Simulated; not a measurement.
**Charge state 0 of Cl_O in SnO2 (P4_2/mnm)**

Aim: the structure, spin and electronic states of Cl_O in SnO2 (P4_2/mnm) with charge 0. The model is a cell of 72 host atoms with 1 O taken out and 1 Cl put in.

Main program and level: unnamed code; plane-wave PAW DFT, r2SCAN; relaxation and single points of a defect supercell.

## Step 1: The structure

The cell holds 72 atoms: 24 Sn, 47 O and 1 Cl. Its edges and angles: a = 9.516 Å, b = 9.516 Å, c = 9.602 Å, α = 90.0°, β = 90.0°, γ = 90.0°. It derives from SnO2 (space group P4_2/mnm). Nearest the centre at fractional (0.403, 0.597, 0.500): Cl28 at 0.00 Å, Sn25 at 2.06 Å, Sn62 at 2.07 Å, Sn68 at 2.07 Å, O45 at 2.61 Å, O65 at 2.92 Å, O71 at 2.92 Å, O30 at 2.92 Å.

As a file:

```xyz
72
Lattice="9.5155 0.0000 0.0000 0.0000 9.5155 0.0000 0.0000 0.0000 9.6020" Properties=species:S:1:pos:R:3 pbc="T T T"
Sn    2.3789    2.3789    1.6003
Sn    0.0000    0.0000    0.0000
O     0.9233    3.8345    1.6003
O     3.8345    0.9233    1.6003
O     1.4556    1.4556    0.0000
O     3.3022    3.3022    0.0000
Sn    2.3789    2.3789    4.8010
Sn    0.0000    0.0000    3.2007
O     0.9233    3.8345    4.8010
O     3.8345    0.9233    4.8010
O     1.4556    1.4556    3.2007
O     3.3022    3.3022    3.2007
Sn    2.3789    2.3789    8.0017
Sn    0.0000    0.0000    6.4014
O     0.9233    3.8345    8.0017
O     3.8345    0.9233    8.0017
O     1.4556    1.4556    6.4014
O     3.3022    3.3022    6.4014
Sn    2.3789    7.1366    1.6003
Sn    0.0000    4.7578    0.0000
O     0.9233    8.5922    1.6003
O     3.8345    5.6810    1.6003
O     1.4556    6.2134    0.0000
O     3.3022    8.0599    0.0000
Sn    2.3789    7.1366    4.8010
Sn    0.0000    4.7578    3.2007
O     0.9233    8.5922    4.8010
Cl    3.8345    5.6810    4.8010
O     1.4556    6.2134    3.2007
O     3.3022    8.0599    3.2007
Sn    2.3789    7.1366    8.0017
Sn    0.0000    4.7578    6.4014
O     0.9233    8.5922    8.0017
O     3.8345    5.6810    8.0017
O     1.4556    6.2134    6.4014
O     3.3022    8.0599    6.4014
Sn    7.1366    2.3789    1.6003
Sn    4.7578    0.0000    0.0000
O     5.6810    3.8345    1.6003
O     8.5922    0.9233    1.6003
O     6.2134    1.4556    0.0000
O     8.0599    3.3022    0.0000
Sn    7.1366    2.3789    4.8010
Sn    4.7578    0.0000    3.2007
O     5.6810    3.8345    4.8010
O     8.5922    0.9233    4.8010
O     6.2134    1.4556    3.2007
O     8.0599    3.3022    3.2007
Sn    7.1366    2.3789    8.0017
Sn    4.7578    0.0000    6.4014
O     5.6810    3.8345    8.0017
O     8.5922    0.9233    8.0017
O     6.2134    1.4556    6.4014
O     8.0599    3.3022    6.4014
Sn    7.1366    7.1366    1.6003
Sn    4.7578    4.7578    0.0000
O     5.6810    8.5922    1.6003
O     8.5922    5.6810    1.6003
O     6.2134    6.2134    0.0000
O     8.0599    8.0599    0.0000
Sn    7.1366    7.1366    4.8010
Sn    4.7578    4.7578    3.2007
O     5.6810    8.5922    4.8010
O     8.5922    5.6810    4.8010
O     6.2134    6.2134    3.2007
O     8.0599    8.0599    3.2007
Sn    7.1366    7.1366    8.0017
Sn    4.7578    4.7578    6.4014
O     5.6810    8.5922    8.0017
O     8.5922    5.6810    8.0017
O     6.2134    6.2134    6.4014
O     8.0599    8.0599    6.4014
```

Known beforehand: the electronic dielectric constant, (4.60, 4.60, 4.91), and the static one, (13.48, 13.48, 10.42), from a response run on this crystal (DFPT, PBEsol) at that run's own cell.

The cell's shortest repeat is 9.5 Å.

Spin is on, and the cell's moment is fixed at 1 μB.

## Step 2: Relaxation, r2SCAN

Random displacements of about 0.05 Å break the site symmetry at the start, so that the relaxation can reach a distorted minimum if there is one. Forces are taken at one point at (¼, ¼, ¼). The electron count is odd, so at least one spin is unpaired; this run locks the moment at 1 μB.

q0_M1.relax/input.yaml reads:

```yaml
crystal:
  lattice:
    - [4.75775154, 0.0, 0.0]
    - [0.0, 4.75775154, 0.0]
    - [0.0, 0.0, 3.20068146]
  atoms:
    - { symbol: Sn, position: [0.5, 0.5, 0.5] }
    - { symbol: Sn, position: [0.0, 0.0, 0.0] }
    - { symbol: O, position: [0.19405723, 0.80594277, 0.5] }
    - { symbol: O, position: [0.80594277, 0.19405723, 0.5] }
    - { symbol: O, position: [0.30594277, 0.30594277, 0.0] }
    - { symbol: O, position: [0.69405723, 0.69405723, 0.0] }
  supercell: [2, 2, 3]
  defects: [{ substitution: { at: 27, symbol: Cl } }]
basis:
  ecutwfc: 500
  xc_grid: 2
hamiltonian:
  xc: r2scan
  pseudopotentials: { kind: paw, paw: { folder: soft_1 } }
kpoints:
  mp_grid: { grid: [1, 1, 1], shift: [0.25, 0.25, 0.25] }
magnetization:
  spin_polarized: true
  initial_magnetization: 1
  spin_locking: { lock_magnetization: hard }
scf:
  occupations: { method: fixed }
  max_iter: 100
output:
  forces: true
  charged_corrections: { epsilon: [4.6, 4.6, 4.91], static_epsilon: [13.48, 13.48, 10.42] }
relax:
  f_tol: 0.02
  max_steps: 80
  random_displacement: { amplitude: 0.05, seed: 1008 }
checkpoint:
  write: "../q0_M1.relax.run"
  compress: false
  write_wavefunctions: true
  write_every: 100000
```

The run is started by

```bash
dft run input.yaml --threads 4 --pin off --max-ram 15073MiB --backend cpu --events-out ev --progress --plain --runs-dir out
```

Numbers of over 12 decimals in the logs are rounded to 6 here.

Output:

```text
[... repeated set-up lines and file paths are left out, and long positions are rounded to six places ...]
Warning: This run holds its total moment fixed (magnetization.spin_locking.lock_magnetization: hard) and mixes its density by anderson or broyden (scf.mixing.algorithm, typed or taken by auto). [...]
Engine: dft, x86_64-unknown-linux-gnu
Pseudopotentials: kind: paw
Pseudopotential: Sn, paw, valence charge 14, recommended cutoff 500 eV (meta_gga), soft_1/Sn.paw
Pseudopotential: O, paw, valence charge 6, recommended cutoff 500 eV (meta_gga), soft_1/O.paw
Pseudopotential: Cl, paw, valence charge 7, recommended cutoff 500 eV (meta_gga), soft_1/Cl.paw
Functional definition: r2SCAN
  parameter k0 = 0.174
  parameter k1 = 0.065
  parameter a1 = 4.9479
  exchange = r2scan_x(k0 = k0, k1 = k1, a1 = a1)
  correlation = r2scan_c
Crystal: 72 atoms, lattice volume = 869.415 Å³
Basis set: ecut = 500 eV, 22119 PW (Γ), exchange–correlation on 144×144×144 points (8 copies of the dense FFT grid, shifted against one another)
Bands: 385, of which v1, the nominal top of the filled ones, is band 313 counted from 1 (312 counted from 0)
Symmetry: 1 space group operations
k-points: 1
Non-local potential: Sn, projectors of the file, l = 0: 2, l = 1: 2, l = 2: 2, l = 3: 1
Non-local potential: O, projectors of the file, l = 0: 2, l = 1: 2, l = 2: 1
Non-local potential: Cl, projectors of the file, l = 0: 2, l = 1: 2, l = 2: 1
PAW form: soft (Blöchl's): semilocal exchange-correlation on the pseudo side does not see the compensation charge
PAW frozen core: Sn, regenerated for the run's functional (the file was generated under x = pbe(κ = 0.804, μ = 0.219515), c = pbe(β = 0.066725))
PAW frozen core: O, regenerated for the run's functional (the file was generated under x = pbe(κ = 0.804, μ = 0.219515), c = pbe(β = 0.066725))
PAW frozen core: Cl, regenerated for the run's functional (the file was generated under x = pbe(κ = 0.804, μ = 0.219515), c = pbe(β = 0.066725))
PAW one-centre angular grid: Sn, 590 points (default); XC on 160 Gauss nodes
PAW one-centre angular grid: O, 302 points (default); XC on 160 Gauss nodes
PAW one-centre angular grid: Cl, 302 points (default); XC on 160 Gauss nodes
Initial density: superposition of atomic densities (chi_scale 0.1, normalization cell, long waves kept (reshape's long-wave potential 0.15 eV rms))
Starting moments: Σ|m| = 1 μB on 72 of 72 sites
Initial wavefunctions: pseudopotential atomic-orbital guess
Functional: x = r2scan, c = r2scan; τ floored in thin density (d = 2e-4 eV/Å³)
SCF iter   1: F=—  HF=-172740.387012 eV  |F-HF|=—  |Δ(HF+E_count)|=         —  Δρ=4.19e-2 (↑4.09e-2 ↓4.19e-2)  dr2=4.86e1  dr2_τ=1.55e0  dr2_m=4.90e-3  M=1.000 μB ∫|m|=1.014 μB  β_m=1.20  ethr=3.10e-3  ⟨swp⟩=4.0  Hψ=2473  notcnv=0  defer=138
preconditioner: auto → Resta (q_TF=auto, 2.582 Å⁻¹)  ε∞=3.2  [insulator: Δε(μ)=1.498 eV  Ē_g=21.144 eV  n_scr=250 (ndim 8)  ℏωp=31.5 eV  f_vac=0.000  ε∞_Penn≈3.2]
spin=Collinear: Resta preconditioning applied to the charge; magnetization (m = ρ↑ − ρ↓) channel mixes plain (no charge-response kernel on spin).
SCF iter   2: F=—  HF=-172736.485958 eV  |F-HF|=—  |Δ(HF+E_count)|=    3.90e0  Δρ=2.68e-2 (↑2.68e-2 ↓2.67e-2)  dr2=1.82e1  dr2_τ=1.29e-1  dr2_m=6.51e-5  M=1.000 μB ∫|m|=1.060 μB  β_m=1.20  ethr=3.10e-3  ⟨swp⟩=3.0  Hψ=1343  notcnv=0  defer=138  κ⁻¹=1.0e0(r=1)
SCF iter   3: F=—  HF=-172736.705564 eV  |F-HF|=—  |Δ(HF+E_count)|=   2.20e-1  Δρ=1.36e-2 (↑1.35e-2 ↓1.36e-2)  dr2=3.28e0  dr2_τ=4.51e-2  dr2_m=1.57e-4  M=1.000 μB ∫|m|=1.090 μB  β_m=1.20  ethr=2.90e-3  ⟨swp⟩=3.0  Hψ=897  notcnv=0  defer=139  κ⁻¹=8.3e-2(r=2)
SCF iter   4: F=—  HF=-172737.017093 eV  |F-HF|=—  |Δ(HF+E_count)|=   3.12e-1  Δρ=6.70e-3 (↑6.70e-3 ↓6.52e-3)  dr2=6.33e-1  dr2_τ=1.68e-2  dr2_m=2.20e-4  M=1.000 μB ∫|m|=1.085 μB  β_m=1.20  ethr=5.24e-4  ⟨swp⟩=4.0  Hψ=1476  notcnv=0  defer=140  κ⁻¹=1.3e-2(r=3)
SCF iter   5: F=—  HF=-172737.115727 eV  |F-HF|=—  |Δ(HF+E_count)|=   9.86e-2  Δρ=1.28e-3 (↑1.28e-3 ↓1.17e-3)  dr2=3.04e-2  dr2_τ=6.09e-4  dr2_m=1.35e-4  M=1.000 μB ∫|m|=1.072 μB  β_m=1.20  ethr=1.01e-4  ⟨swp⟩=2.0  Hψ=925  notcnv=0  defer=141  κ⁻¹=3.1e-4(r=4)
SCF iter   6: F=—  HF=-172737.128089 eV  |F-HF|=—  |Δ(HF+E_count)|=   1.24e-2  Δρ=7.95e-4 (↑7.51e-4 ↓7.95e-4)  dr2=8.96e-3  dr2_τ=2.85e-4  dr2_m=9.74e-5  M=1.000 μB ∫|m|=1.080 μB  β_m=1.20  ethr=4.87e-6  ⟨swp⟩=2.5  Hψ=1239  notcnv=0  defer=141  κ⁻¹=1.9e-4(r=5)
SCF iter   7: F=—  HF=-172737.134474 eV  |F-HF|=—  |Δ(HF+E_count)|=   6.38e-3  Δρ=2.36e-4 (↑2.36e-4 ↓2.33e-4)  dr2=9.85e-4  dr2_τ=2.50e-5  dr2_m=7.58e-6  M=1.000 μB ∫|m|=1.078 μB  β_m=1.20  ethr=1.43e-6  ⟨swp⟩=2.0  Hψ=1399  notcnv=0  defer=141  κ⁻¹=1.8e-5(r=6)
SCF iter   8: F=—  HF=-172737.134683 eV  |F-HF|=—  |Δ(HF+E_count)|=   2.09e-4  Δρ=1.34e-4 (↑1.34e-4 ↓1.16e-4)  dr2=2.72e-4  dr2_τ=8.02e-6  dr2_m=3.24e-6  M=1.000 μB ∫|m|=1.075 μB  β_m=1.20  ethr=1.58e-7  ⟨swp⟩=2.0  Hψ=940  notcnv=0  defer=141  κ⁻¹=7.9e-6(r=7)
SCF iter   9: F=—  HF=-172737.134675 eV  |F-HF|=—  |Δ(HF+E_count)|=   7.85e-6  Δρ=3.52e-5 (↑3.52e-5 ↓2.83e-5)  dr2=1.71e-5  dr2_τ=6.30e-7  dr2_m=1.08e-6  M=1.000 μB ∫|m|=1.076 μB  β_m=1.20  ethr=4.35e-8  ⟨swp⟩=2.0  Hψ=1260  notcnv=0  defer=141  κ⁻¹=1.1e-6(r=8)
SCF iter  10: F=-172737.134690 eV  HF=-172737.134689 eV  |F-HF|=1.04e-6  |Δ(HF+E_count)|=   1.32e-5  Δρ=1.64e-5 (↑1.64e-5 ↓1.58e-5)  dr2=3.54e-6  dr2_τ=1.43e-7  dr2_m=4.42e-8  M=1.000 μB ∫|m|=1.076 μB  ethr=1.60e-9  ⟨swp⟩=4.0  Hψ=2271  notcnv=0
SCF 1 converged in 10 iterations: F = -172737.134690 eV  dr2 = 3.54e-6
  greatest PAW one-centre occupation: 0.996 electrons in one spin orbital (limit 2), on the Sn atom at site 37 (counted from 0), in its partial waves of l = 2
relax step   1: F+E_penalty+E_count = -172737.13468962 eV  Δ(F+E_penalty+E_count) = +0.000e0 eV  max|allowed force component| = 9.928e0 eV/Å  Δτ_max = 0.0000 Å  (10 SCF iters, dr2 threshold 1.00e-5 eV, accepted)
[... the SCF cycles and remarks between the steps are left out from here to the last step ...]
relax step   2: F+E_penalty+E_count = -172742.14295196 eV  Δ(F+E_penalty+E_count) = -5.008e0 eV  max|allowed force component| = 3.087e0 eV/Å  Δτ_max = 0.1949 Å  (7 SCF iters, dr2 threshold 1.00e-4 eV, accepted)
relax step   3: F+E_penalty+E_count = -172743.77222915 eV  Δ(F+E_penalty+E_count) = -1.629e0 eV  max|allowed force component| = 6.392e-1 eV/Å  Δτ_max = 0.1753 Å  (9 SCF iters, dr2 threshold 1.00e-4 eV, accepted)
relax step   4: F+E_penalty+E_count = -172743.80636129 eV  Δ(F+E_penalty+E_count) = -3.413e-2 eV  max|allowed force component| = 2.597e-1 eV/Å  Δτ_max = 0.0429 Å  (6 SCF iters, dr2 threshold 2.55e-5 eV, accepted)
relax step   5: F+E_penalty+E_count = -172743.81095983 eV  Δ(F+E_penalty+E_count) = -4.599e-3 eV  max|allowed force component| = 1.997e-2 eV/Å  Δτ_max = 0.0066 Å  (6 SCF iters, dr2 threshold 4.22e-6 eV, accepted)
iter 1 solved again at ethr=1.00e-10 eV; its pass at ethr=3.10e-3 eV (dr2=6.25e-7 eV) is discarded
SCF iter   1: F=—  HF=-172743.810960 eV  |F-HF|=—  |Δ(HF+E_count)|=         —  Δρ=5.04e-6 (↑4.87e-6 ↓5.04e-6)  dr2=6.27e-7  dr2_τ=9.91e-9  dr2_m=1.02e-8  M=1.000 μB ∫|m|=1.076 μB  β_m=1.20  ethr=1.00e-10  ⟨swp⟩=1.0  Hψ=1930  notcnv=0  defer=137
SCF iter   2: F=—  HF=-172743.810960 eV  |F-HF|=—  |Δ(HF+E_count)|=   1.75e-7  Δρ=3.29e-6 (↑3.28e-6 ↓3.29e-6)  dr2=2.98e-7  dr2_τ=4.17e-9  dr2_m=2.85e-10  M=1.000 μB ∫|m|=1.076 μB  β_m=1.20  ethr=1.00e-10  ⟨swp⟩=2.0  Hψ=1062  notcnv=0  defer=137  κ⁻¹=1.0e0(r=1)
SCF iter   3: F=—  HF=-172743.810960 eV  |F-HF|=—  |Δ(HF+E_count)|=   2.22e-7  Δρ=1.75e-6 (↑1.75e-6 ↓1.72e-6)  dr2=8.74e-8  dr2_τ=1.10e-9  dr2_m=6.50e-10  M=1.000 μB ∫|m|=1.076 μB  β_m=1.20  ethr=1.60e-11  ⟨swp⟩=2.0  Hψ=2619  notcnv=0  κ⁻¹=9.6e-2(r=2)
SCF iter   4: F=-172743.810960 eV  HF=-172743.810960 eV  |F-HF|=6.98e-9  |Δ(HF+E_count)|=   7.42e-8  Δρ=9.54e-7 (↑9.39e-7 ↓9.54e-7)  dr2=2.55e-8  dr2_τ=2.10e-10  dr2_m=3.57e-10  M=1.000 μB ∫|m|=1.076 μB  ethr=1.40e-11  ⟨swp⟩=3.0  Hψ=1989  notcnv=0
SCF 6 converged in 4 iterations: F = -172743.810960 eV  dr2 = 2.55e-8
relax step   6: F+E_penalty+E_count = -172743.81096006 eV  Δ(F+E_penalty+E_count) = -2.342e-7 eV  max|allowed force component| = 1.976e-2 eV/Å  Δτ_max = 0.0000 Å  (4 SCF iters, accepted)
NSCF: frozen V_eff on 1 k-points
the band table was solved once a step of the walk had ended and its energy, with any forces and stress, was formed, with the checks that follow a solve (3335 applications of the Hamiltonian). They found nothing against the state; [...]
iter 1 solved again at ethr=4.10e-12 eV; its pass at ethr=3.10e-3 eV (dr2=2.56e-8 eV) is discarded
SCF iter   1: F=—  HF=-172743.810960 eV  |F-HF|=—  |Δ(HF+E_count)|=         —  Δρ=9.53e-7 (↑9.38e-7 ↓9.53e-7)  dr2=2.54e-8  dr2_τ=2.10e-10  dr2_m=3.57e-10  M=1.000 μB ∫|m|=1.076 μB  β_m=1.20  ethr=4.10e-12  ⟨swp⟩=1.0  Hψ=2138  notcnv=0
SCF iter   2: F=-172743.810960 eV  HF=-172743.810960 eV  |F-HF|=4.42e-9  |Δ(HF+E_count)|=   4.13e-9  Δρ=7.02e-7 (↑7.02e-7 ↓7.01e-7)  dr2=1.53e-8  dr2_τ=1.14e-10  dr2_m=1.33e-11  M=1.000 μB ∫|m|=1.076 μB  ethr=4.07e-12  ⟨swp⟩=2.0  Hψ=1403  notcnv=0
SCF 7 converged in 2 iterations: F = -172743.810960 eV  dr2 = 1.53e-8
NSCF: frozen V_eff on 1 k-points
the band table was solved once a step of the walk had ended and its energy, with any forces and stress, was formed, with the checks that follow a solve (2427 applications of the Hamiltonian). They found nothing against the state; [...]
SCF converged after 2 iterations
Stability not checked: this state was not tested for a lower state beside it, because the mixer in use, unlike msr1, does not test its closes by its own steps (another_mixer; see scf.mixing.algorithm and scf.lower_state_search)
Magnetization: 1.0000 μB (313.0000 up, 312.0000 down)
Absolute magnetization: 1.0580 μB (∫|ρ↑−ρ↓|, with the PAW one-centre terms)
Spin contamination: 0.0002 ħ² per cell (⟨S²⟩ above its minimum at these occupations)
Per-site moments (μB) at R_I (Å): [(0.00735722, 0.847655), (0.00596797, 0.842050), (0.00685829, 0.848808), [... 69 left out ...]
Free energy (F): -172743.810960 eV
Harris-Foulkes:  -172743.810960 eV  (|F-HF|=4.42e-9)
Internal energy: -172743.810960 eV  (E = F + TS)
E sigma→0 (E₀):  -172743.810960 eV
Fermi energy:    11.915578 (↑ 11.915578, ↓ 8.937045) eV
--- Per-component energies (eV) ---
  E_band       = -1827.315940
  E_kinetic    = 12263.298616
  E_local      = -38115.629746  (includes V_loc(G=0)·N_el)
  E_nonlocal   = 5958.086150
  E_hartree    = 17443.243315
  E_xc         = -6197.588903
  E_vxc        = -6949.947075  (∫ρ·V_xc dr)
  E_paw        = -114022.765053  (= ΣΔE_a)
  E_vpaw       = -10303.199701  (= ΣTr[D̂ρ^β])
  E_aug_tail   = 0.014825  (compensation charges beyond the density's cutoff)
  E_vtau       = 433.573946  (kinetic-family band-sum trace: ∫τ·v_τ [+ j·A + Jᵃ·Aᵃ] dr)
  E_ewald      = -50088.480233
  E_core_change = 16.010069  (= ΣΔE_core)
  E_smearing   = -0.000000  (= −TS)
  E_closure    = -0.000000  (closes the sum)
  Σ components = -172743.810960   (vs F -172743.810960, Δ=0.00e0)
--- Forces (eV/Å), atoms counted from 1 ---
  atom   1  Sn    -0.00612819     0.00017899    -0.01265140
  atom   2  Sn    -0.00387909     0.00541390     0.00177045
  [... 22 atoms left out ...]
  atom  25  Sn    -0.00665241    -0.00233066    -0.00219613
  [... 2 atoms left out ...]
  atom  28  Cl    -0.00190319    -0.00007370    -0.00318789
  atom  29  O      0.00040257     0.00311114     0.00479426
  [... 5 atoms left out ...]
  atom  35  O      0.00130534     0.00259701    -0.00324464
  atom  36  O     -0.00084654     0.00273338    -0.00040869
  [... 8 atoms left out ...]
  atom  45  O     -0.00608758     0.00517209    -0.00031299
  [... 16 atoms left out ...]
  atom  62  Sn    -0.00193323    -0.00285184    -0.00272634
  [... 2 atoms left out ...]
  atom  65  O     -0.00107695     0.00317914     0.00579806
  [... 2 atoms left out ...]
  atom  68  Sn    -0.00306806     0.00095915     0.00184288
  [... 2 atoms left out ...]
  atom  71  O      0.00044915     0.00430892    -0.00457147
  [... 1 atom left out ...]
  max |Σ_I F_I| component: 1.30e-3 eV/Å
--- Band table (eV) ---
  k-point 0 ↑: bands = ["-12.9514", "-12.7783", "-12.6817", "-12.6229", [... 377 left out ...] "20.9423", "20.9634", "20.9811", "21.0271"]
  k-point 0 ↓: bands = ["-12.9393", "-12.7659", "-12.6686", "-12.6103", [... 377 left out ...] "20.9821", "21.0014", "21.0169", "21.0666"]
--- Relaxed structure (6 steps of the walk, 6 accepted, 0 SCFs on fresh bases) ---
  F+E_penalty+E_count = -172743.81096006 eV   max|allowed force component| = 1.976e-2 eV/Å
  atoms:
    - { symbol: Sn, position: [0.250407, 0.248727, 0.165962] }
    - { symbol: Sn, position: [0.004966, -0.005488, -0.000242] }
    [... 22 atoms left out ...]
    - { symbol: Sn, position: [0.222381, 0.776529, 0.499759] }
    [... 2 atoms left out ...]
    - { symbol: Cl, position: [0.399170, 0.604552, 0.499827] }
    - { symbol: O, position: [0.146146, 0.659711, 0.334800] }
    [... 5 atoms left out ...]
    - { symbol: O, position: [0.146116, 0.659755, 0.664429] }
    - { symbol: O, position: [0.339027, 0.853900, 0.664710] }
    [... 8 atoms left out ...]
    - { symbol: O, position: [0.600056, 0.399019, 0.499763] }
    [... 16 atoms left out ...]
    - { symbol: Sn, position: [0.519827, 0.479595, 0.318444] }
    [... 2 atoms left out ...]
    - { symbol: O, position: [0.657565, 0.644942, 0.331510] }
    [... 2 atoms left out ...]
    - { symbol: Sn, position: [0.519828, 0.479465, 0.681120] }
    [... 2 atoms left out ...]
    - { symbol: O, position: [0.657422, 0.644991, 0.667664] }
    [... 1 atom left out ...]
```

Wall time 7.9 min (4 threads of Intel Xeon Platinum 8259CL at 2.50GHz (Skylake/Cascade Lake), shared host); peak memory 5 GiB; 30 min of CPU time.

The steps of the relaxation:

```
step  energy less that of the first step (eV)  largest force component (eV/Å)
   1                                   0.0000                          9.9279
   2                                  -5.0083                          3.0871
   3                                  -6.6375                          0.6392
   4                                  -6.6717                          0.2597
   5                                  -6.6763                          0.0200
   6                                  -6.6763                          0.0198
```

The atoms that moved most (Å, from the sites as typed, ahead of the random displacement, the mean shift of all atoms taken out):

```
atom      dx      dy      dz  length
Sn25  -0.263   0.258   0.000   0.369
Sn68   0.188  -0.190   0.141   0.302
Sn62   0.188  -0.189  -0.141   0.301
 O27  -0.158   0.153   0.000   0.220
 O51   0.058  -0.061   0.147   0.170
 O39   0.057  -0.061  -0.147   0.169
 O30  -0.077   0.071   0.019   0.107
 O36  -0.077   0.071  -0.017   0.106
```

The largest force component ends at 0.0198 eV/Å, within the tolerance of 0.02 eV/Å. The energy fell by 6.68 eV, counted from the randomly displaced start.

Neighbours of Cl28 at the end:

```
atom  distance (Å)
Sn25         2.347
Sn68         2.401
Sn62         2.401
 O45         2.735
 O30         2.909
 O36         2.909
 O35         2.928
 O29         2.930
 O71         2.964
 O65         2.967
```

[end of part 1 of 2]

[Logs are printed without paths, hosts, clocks, repeated set-up lines and the standing remarks that a program may print on its own settings, such as how far it seeks lower states.]

[Hosts, paths, dates, database ids (printed as entryN), source tags and the programs' standing remarks are cut or masked in the printed files.]

[A defect's name tells the site on which it was built; relaxed atoms can leave that site.]

[For some hosts the program warned that the k-mesh of the response run may be too coarse for force constants and the static dielectric constant; such warnings are not shown here.]
